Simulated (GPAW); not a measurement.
## MgO (Fm-3m): changed settings of a GW run in GPAW

Aim: change inputs of a GW run on MgO (Fm-3m) and see what moves.

Method: PBE and many-body steps on it, plane waves, in GPAW 26.7.0.

### Step 1. Starting point

Symmetry: Fm-3m, No. 225, cubic system. Conventional cell: a = 4.194 Å, b = 4.194 Å, c = 4.194 Å, α = 90.00°, β = 90.00°, γ = 90.00°. Nearest to Mg lie 6 O at 2.10 Å. Nearest to O lie 6 Mg at 2.10 Å. Farther neighbours and most contacts between anions are not listed.

Coordinates:

```cif
data_structure
_symmetry_space_group_name_H-M 'P 1'
_symmetry_Int_Tables_number 1
_cell_length_a 2.9656
_cell_length_b 2.9656
_cell_length_c 2.9656
_cell_angle_alpha 60.000
_cell_angle_beta 60.000
_cell_angle_gamma 60.000
_cell_volume 18.44
loop_
_atom_site_label
_atom_site_type_symbol
_atom_site_fract_x
_atom_site_fract_y
_atom_site_fract_z
_atom_site_occupancy
Mg1 Mg 0.00000 0.00000 0.00000 1
O2 O 0.50000 0.50000 0.50000 1
```

The cell and positions are those that the Materials Project relaxed with its own functionals (PBE, PBE+U or r2SCAN), kept fixed.

### Step 2. Base

This step: GPAW 26.7.0; G0W0 on PBE, plane waves, PAW.

G0W0 replaces the xc potential by the self-energy, built once from these orbitals. Only a window of levels is corrected, while the sums run over the empty bands that the input names.

File run.py:

```python
import json
import numpy as np
from gpaw.mpi import world
from gpaw.response.g0w0 import G0W0

gw = G0W0('full.gpw',
    filename='gw',
    kpts=[0],
    bands=(6, 10),
    ecut=125,
    nbands=58,
    integrate_gamma='WS',
    mpa={'npoles': 4, 'wrange': [0, 40], 'varpi': 20.0, 'eta0': 0.01, 'eta_rest': 1.0, 'alpha': 1})
gw.calculate()
res = {mode: {k: v for k, v in r.items() if k != 'sigma_eskwn'}
       for mode, r in gw.all_results.items()}

if world.rank == 0:
    with open('result.json', 'w') as f:
        json.dump(res, f, default=lambda x: x.tolist())
```

On the command line:

```console
> mpirun -n 4 gpaw python run.py
```

Numbers of over 12 decimals in the logs are rounded to 6 here.

Output:

```text
Using integrator: PointIntegrator
FrequencyGridDescriptor(from 0.000+0.010j to 40.000+20.000j eV, 8 points)
Nonperiodic BCs:  [False False False]
Using integrator: PointIntegrator
FrequencyGridDescriptor(from 0.000+0.010j to 40.000+20.000j eV, 8 points)
Nonperiodic BCs:  [False False False]
  ___  _ _ _
 |   || | | |
 | | || | | |
 |__ ||_____|
 |___|

BZ k-points: Symmetries present (total): 48

  [... matrices ...]
216 k-points: 6 x 6 x 6 Monkhorst-Pack grid + [1/12,1/12,1/12]
16 k-points in the irreducible part of the Brillouin zone
       k-points in crystal coordinates                weights
   0:     0.00000000    0.00000000    0.00000000          1/216
   1:     0.16666667    0.16666667    0.00000000          6/216
   2:     0.16666667    0.16666667    0.16666667          8/216
   3:     0.33333333    0.16666667    0.16666667         12/216
   4:     0.33333333    0.33333333   -0.33333333         12/216
   5:     0.33333333    0.33333333    0.00000000          6/216
   6:     0.33333333    0.33333333    0.16666667         24/216
   7:     0.33333333    0.33333333    0.33333333          8/216
   8:     0.50000000    0.33333333   -0.33333333         24/216
   9:     0.50000000    0.33333333   -0.16666667         12/216
          ...
  15:     0.50000000    0.50000000    0.50000000          4/216

Distributing spins, k-points and bands (1 x 1 x 4) over 4 processes
Number of blocks: 1

Quasi particle states:
k-points (IBZ indices): [0]
Band range: (6, 10)
  [... matrices ...]
Computational parameters:
Plane wave cut-off: 125 eV
Number of bands: 58
Coulomb cutoff: None
Broadening: 0.1 eV

fxc modes: GW
Kernel: RPA
Using multipole approximation:
  Number of poles: 4
  Energy range: Re(E[-1]) = 1.470 Hartree
  Imaginary range: Im(E[-1]) = 0.735 Hartree
  Imaginary shift: Im(E[1]) = 0.037 Hartree
  Imaginary Origin shift: Im(E[0])= 0.000 Hartree
Summing all q:

Calculating screened Coulomb potential
No Coulomb truncation
FrequencyGridDescriptor(from 0.000+0.010j to 40.000+20.000j eV, 8 points)
Removing empty qpoint cache files...

Calculating chi0 body with:
    Ground state adapter containing:
    Number of spins: 1
    Number of kpoints: 216
    Number of irreducible kpoints: 16
    Number of completely occupied states: 8
    Number of partially occupied states: 8
    Occupied states memory: 0.7119140625 M / cpu

    Linear response parametrization:
    q_c: [1.3877787807814457e-17, 1.3877787807814457e-17, 1.3877787807814457e-17]
    Number of frequency points: 8
    Planewave cutoff: 125.0
    Number of bands: 58
    Number of planewaves: 59
    Broadening (eta): 1e-06
    comm.size: 4
    kncomm.size: 4
    blockcomm.size: 1

    Memory estimate of potentially large arrays:
        chi0_wGG: 0.424927 M / cpu
Integrating chi0 body.

Symmetries of q_c:
    Direct symmetries (Uq -> q): 48
    Indirect symmetries (TUq -> q): 0
In total 48 allowed symmetries.

  [... matrices ...]
16 groups of equivalent kpoints. 92.592593% reduction.

Integral kind: response function
Integrating chi0 head and wings.

Symmetries of q_c:
    Direct symmetries (Uq -> q): 48
    Indirect symmetries (TUq -> q): 0
In total 48 allowed symmetries.

  [... matrices ...]
16 groups of equivalent kpoints. 92.592593% reduction.

Integral kind: response function wings

Calculating chi0 body with:
    Ground state adapter containing:
    Number of spins: 1
    Number of kpoints: 216
    Number of irreducible kpoints: 16
    Number of completely occupied states: 8
    Number of partially occupied states: 8
[... the further q-points ...]

Results:
f:      Occupation numbers
eps:     KS-eigenvalues [eV]
vxc:     KS vxc [eV]
exx:     Exact exchange [eV]
sigma:   Self-energies [eV]
dsigma:  Self-energy derivatives
Z:       Renormalization factors
qp:      QP-energies [eV]

k-point 0 (0): (0.000, 0.000, 0.000)                GW
band       f     eps     vxc     exx   sigma  dsigma       Z      qp
                                                                   GW
   6   1.000   5.013 -20.987 -26.452   4.311  -0.274   0.785   4.107
   7   1.000   5.013 -20.987 -26.452   4.311  -0.274   0.785   4.107
   8   0.000   9.899 -14.832 -10.105  -3.426  -0.191   0.840  10.992
   9   0.000  20.915  -9.613  -3.706  -4.604  -0.192   0.839  22.008
```

Elapsed: 23 s, on 4 MPI ranks of Intel Xeon 6975P-C (Granite Rapids), shared host; peak memory 0.93 GiB.

Numbers from this step:

```
G0W0 gap on the points computed              : 6.885 eV
least direct G0W0 gap on the computed points : 6.885 eV
Z at the valence top                         : 0.7848
Z at the conduction bottom                   : 0.8398
starting gap on the mesh                     : 4.886 eV
k of the valence top                         : 0, 0, 0
k of the conduction bottom                   : 0, 0, 0
```

The gap on the mesh goes from 4.89 eV to 6.89 eV, a correction of +2.00 eV.

### Step 3. Number of poles

run.py, as its differences from that of step 2:

```diff
@@ -12,3 +12,3 @@
     integrate_gamma='WS',
-    mpa={'npoles': 4, 'wrange': [0, 40], 'varpi': 20.0, 'eta0': 0.01, 'eta_rest': 1.0, 'alpha': 1})
+    mpa={'npoles': 6, 'wrange': [0, 60], 'varpi': 20.0, 'eta0': 0.01, 'eta_rest': 1.0, 'alpha': 1})
 gw.calculate()
```

On the command line:

```console
> mpirun -n 4 gpaw python run.py
```

Output:

```text
Using integrator: PointIntegrator
FrequencyGridDescriptor(from 0.000+0.010j to 60.000+20.000j eV, 12 points)
Nonperiodic BCs:  [False False False]
Using integrator: PointIntegrator
FrequencyGridDescriptor(from 0.000+0.010j to 60.000+20.000j eV, 12 points)
Nonperiodic BCs:  [False False False]
  ___  _ _ _
 |   || | | |
 | | || | | |
 |__ ||_____|
 |___|

BZ k-points: Symmetries present (total): 48

  [... matrices ...]
216 k-points: 6 x 6 x 6 Monkhorst-Pack grid + [1/12,1/12,1/12]
16 k-points in the irreducible part of the Brillouin zone
       k-points in crystal coordinates                weights
   0:     0.00000000    0.00000000    0.00000000          1/216
   1:     0.16666667    0.16666667    0.00000000          6/216
   2:     0.16666667    0.16666667    0.16666667          8/216
[...]
9:     0.50000000    0.33333333   -0.16666667         12/216
          ...
  15:     0.50000000    0.50000000    0.50000000          4/216

Distributing spins, k-points and bands (1 x 1 x 4) over 4 processes
Number of blocks: 1

Quasi particle states:
k-points (IBZ indices): [0]
Band range: (6, 10)
  [... matrices ...]
Computational parameters:
Plane wave cut-off: 125 eV
Number of bands: 58
Coulomb cutoff: None
Broadening: 0.1 eV

fxc modes: GW
Kernel: RPA
Using multipole approximation:
  Number of poles: 6
  Energy range: Re(E[-1]) = 2.205 Hartree
  Imaginary range: Im(E[-1]) = 0.735 Hartree
  Imaginary shift: Im(E[1]) = 0.037 Hartree
  Imaginary Origin shift: Im(E[0])= 0.000 Hartree
Summing all q:

Calculating screened Coulomb potential
No Coulomb truncation
FrequencyGridDescriptor(from 0.000+0.010j to 60.000+20.000j eV, 12 points)
Removing empty qpoint cache files...

Calculating chi0 body with:
    Ground state adapter containing:
    Number of spins: 1
    Number of kpoints: 216
    Number of irreducible kpoints: 16
    Number of completely occupied states: 8
    Number of partially occupied states: 8
    Occupied states memory: 0.7119140625 M / cpu

    Linear response parametrization:
    q_c: [1.3877787807814457e-17, 1.3877787807814457e-17, 1.3877787807814457e-17]
    Number of frequency points: 12
    Planewave cutoff: 125.0
    Number of bands: 58
    Number of planewaves: 59
    Broadening (eta): 1e-06
    comm.size: 4
    kncomm.size: 4
    blockcomm.size: 1

    Memory estimate of potentially large arrays:
        chi0_wGG: 0.637390 M / cpu
Integrating chi0 body.

Symmetries of q_c:
    Direct symmetries (Uq -> q): 48
    Indirect symmetries (TUq -> q): 0
In total 48 allowed symmetries.

  [... matrices ...]
16 groups of equivalent kpoints. 92.592593% reduction.

Integral kind: response function
Integrating chi0 head and wings.

Symmetries of q_c:
    Direct symmetries (Uq -> q): 48
    Indirect symmetries (TUq -> q): 0
In total 48 allowed symmetries.

  [... matrices ...]
16 groups of equivalent kpoints. 92.592593% reduction.

Integral kind: response function wings

Calculating chi0 body with:
    Ground state adapter containing:
    Number of spins: 1
    Number of kpoints: 216
    Number of irreducible kpoints: 16
    Number of completely occupied states: 8
    Number of partially occupied states: 8
[... the further q-points ...]

Results:
f:      Occupation numbers
eps:     KS-eigenvalues [eV]
vxc:     KS vxc [eV]
exx:     Exact exchange [eV]
sigma:   Self-energies [eV]
dsigma:  Self-energy derivatives
Z:       Renormalization factors
qp:      QP-energies [eV]

k-point 0 (0): (0.000, 0.000, 0.000)                GW
band       f     eps     vxc     exx   sigma  dsigma       Z      qp
                                                                   GW
   6   1.000   5.013 -20.987 -26.452   3.939  -0.261   0.793   3.802
   7   1.000   5.013 -20.987 -26.452   3.939  -0.261   0.793   3.802
   8   0.000   9.899 -14.832 -10.105  -3.378  -0.178   0.849  11.044
   9   0.000  20.915  -9.613  -3.706  -4.544  -0.195   0.837  22.055
```

Run time: 25 s. Hardware: 4 MPI ranks; peak memory 1.1 GiB.

Numbers from this step:

```yaml
g0w0_gap_on_the_points_computed: 7.242 eV
least_direct_g0w0_gap_on_the_computed_points: 7.242 eV
z_at_the_valence_top: 0.7932
z_at_the_conduction_bottom: 0.8490
starting_gap_on_the_mesh: 4.886 eV
k_of_the_valence_top: 0, 0, 0
k_of_the_conduction_bottom: 0, 0, 0
```

Against G0W0 in GPAW (6×6×6 mesh, 58 bands, screening to 125 eV, multipole), the gap moves by +0.357 eV.

### Step 4. Side by side

Times are wall times on 4 MPI ranks of Intel Xeon 6975P-C (Granite Rapids), shared host, good to a factor of about two.

| run | mesh | bands | screening cutoff (eV) | DFT gap (eV) | gap on the mesh (eV) | direct (eV) | time |
| --- | --- | --- | --- | --- | --- | --- | --- |
| base | 6×6×6 | 58 | 125 | 4.886 | 6.885 | 6.885 | 23 s |
| number of poles | 6×6×6 | 58 | 125 | 4.886 | 7.242 | 7.242 | 25 s |

### Step 5. Results

```
base            : 6.885 eV
number of poles : 7.242 eV
known limits    : not at the basis limit
```

**Reading.** Number of poles: +0.357 eV against base. Bands and cutoff are finite, so the gap is not at the basis limit. The miss can reach some tenths of an eV and take either sign; the mesh is an error of its own. These stock PAW sets were not made for GW. In the G0W0 runs levels were corrected at 1 k point alone, so a gap called «on the mesh» is the least over those, and an edge elsewhere would be missed.

[Paths, hosts, dates, memory and timing lines, banners, echoed tables and standing remarks are left out of the program output.]

[Logs are printed without paths, hosts, clocks, repeated set-up lines and the standing remarks that a program may print on its own settings, such as how far it seeks lower states.]

[Runs of the session that timed out or met a known fault of the program may be left out.]

[Hosts, paths, dates, database ids (printed as entryN), source tags and the programs' standing remarks are cut or masked in the printed files.]
